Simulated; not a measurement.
# Calculated records

```
Beyond Born charges in AgBr
1.0
     0.00000    2.87015    2.87015
     2.87015    0.00000    2.87015
     2.87015    2.87015    0.00000
Ag Br
1 1
Direct
  0.00000 0.00000 0.00000
  0.50000 0.50000 0.50000
# method: DFT LDA, scalar-relativistic, plane waves, norm-conserving pseudopotentials
# program: unnamed code
# settings of one run: cutoff 1170.09 eV, 6×6×6 k-mesh, fixed occupations
# cost: 3 runs, 64 s in all on 4 threads of Arm Neoverse V1, shared host (the runs of this entry)
# notes: The database entry behind the starting cell differs from later determinations by our own check (about 0.6 % short of the room-temperature cell). The program’s warnings: field response mesh resolution.
# largest quadrupole component, 10×10×10 mesh: 0 e·Å
# largest clamped-ion piezoelectric component: 0 C/m²
```

[Launcher and loader lines and one remark on files are left out of these logs.]

[Logs are printed without paths, hosts, clocks, repeated set-up lines and the standing remarks that a program may print on its own settings, such as how far it seeks lower states.]

[Hosts, paths, dates, database ids (printed as entryN), source tags and the programs' standing remarks are cut or masked in the printed files.]
